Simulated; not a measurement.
A series of runs on NaSrYWO6 (F-43m).

It takes space group F-43m (No. 216, cubic). Conventional cell: a = 8.344 Å, b = 8.344 Å, c = 8.344 Å, α = 90.00°, β = 90.00°, γ = 90.00°. Nearest to Na lie 12 O at 2.95 Å. Nearest to Sr lie 12 O at 2.95 Å. Y has 6 O at 2.23 Å nearest. Nearest to W lie 6 O at 1.95 Å. Nearest to O lie 1 W at 1.95 Å and 1 Y at 2.23 Å and 2 Sr at 2.95 Å and 2 Na at 2.95 Å. Farther neighbours and most contacts between anions are not listed.

```
Na Sr Y W O
1.0
     0.00000    4.17202    4.17202
     4.17202    0.00000    4.17202
     4.17202    4.17202    0.00000
Na Sr Y W O
1 1 1 1 6
Direct
  0.25000 0.25000 0.25000
  0.75000 0.75000 0.75000
  0.50000 0.50000 0.50000
  0.00000 0.00000 0.00000
  0.76667 0.23333 0.23333
  0.23333 0.76667 0.76667
  0.76667 0.76667 0.23333
  0.23333 0.23333 0.76667
  0.23333 0.76667 0.23333
  0.76667 0.23333 0.76667
```

The cell and positions are those that the Materials Project relaxed with its own functionals (PBE, PBE+U or r2SCAN), kept fixed. Spin-orbit coupling is left out unless a run names it.

Gaps on one mesh (4×4×4 mesh, 605 empty bands, screening to 150 eV, PAW set soft_1 files) as the start is changed. Program: an electronic-structure code.

```tsv
run	exact-exchange fraction	start gap (eV)	G0W0 gap (eV)
PBE	0	2.453	3.775
PBE with 15 % exact exchange	0.15	3.682	4.269
PBE with 30 % exact exchange	0.3	4.978	4.691
PBE with 60 % exact exchange	0.6	7.754	5.378
PBE with 90 % exact exchange	0.9	10.741	5.913
```

Question: Fit the last column against the exact-exchange fraction by a straight line and predict the withheld run, PBE with 5 % exact exchange (exact-exchange fraction = 0.05). How good is the prediction?

Least squares: the means are x = 0.39 and y = 4.805 eV; Σ(x − x̄)(y − ȳ) = 1.226 and Σ(x − x̄)² = 0.522, so the slope is 2.348.

G0W0: 3.889 +2.3481 x eV, with an r.m.s. residual of 0.087 eV. It predicts 4.007 eV; the run gave 3.949 eV, a miss of −0.058 eV, 3 % of the range of the series. The prediction is good.

With all rows in place the slope between neighbours lies between +1.782 and +3.487, so the series is no line and its intercept is not to be trusted.

The start's gap rises by 9.23 eV per unit and the G0W0 gap by 2.35 eV, 25 % of it: G0W0 removes part of the dependence on its start, not all.

Limits: not at the basis limit; no spin-orbit coupling.

Measured cost of this study's runs, whether or not they are used above (G0W0, NaSrYWO6, 10 atoms, k-mesh 4×4×4, cutoff 420 eV, 605 empty bands, screening cutoff 150 eV, contour deformation), all on 1 × NVIDIA H100 80GB HBM3 (shared by up to 6 runs) with 2 threads of AMD EPYC 7R13 (Zen 3), shared host:

| level | runs | wall time |
| --- | --- | --- |
| PBE | 1 | 21 s |
| PBE-type hybrid | 5 | 76 s to 2.1 min each |

[Paths, hosts, dates, memory and timing lines, banners, echoed tables and standing remarks are left out of the program output.]

[Logs are printed without paths, hosts, clocks, repeated set-up lines and the standing remarks that a program may print on its own settings, such as how far it seeks lower states.]

[Runs of the session that timed out or met a known fault of the program may be left out.]

[Cells called generated may have been cut or substituted from an entry of the Crystallography Open Database or the Materials Project.]

[Hosts, paths, dates, database ids (printed as entryN), source tags and the programs' standing remarks are cut or masked in the printed files.]
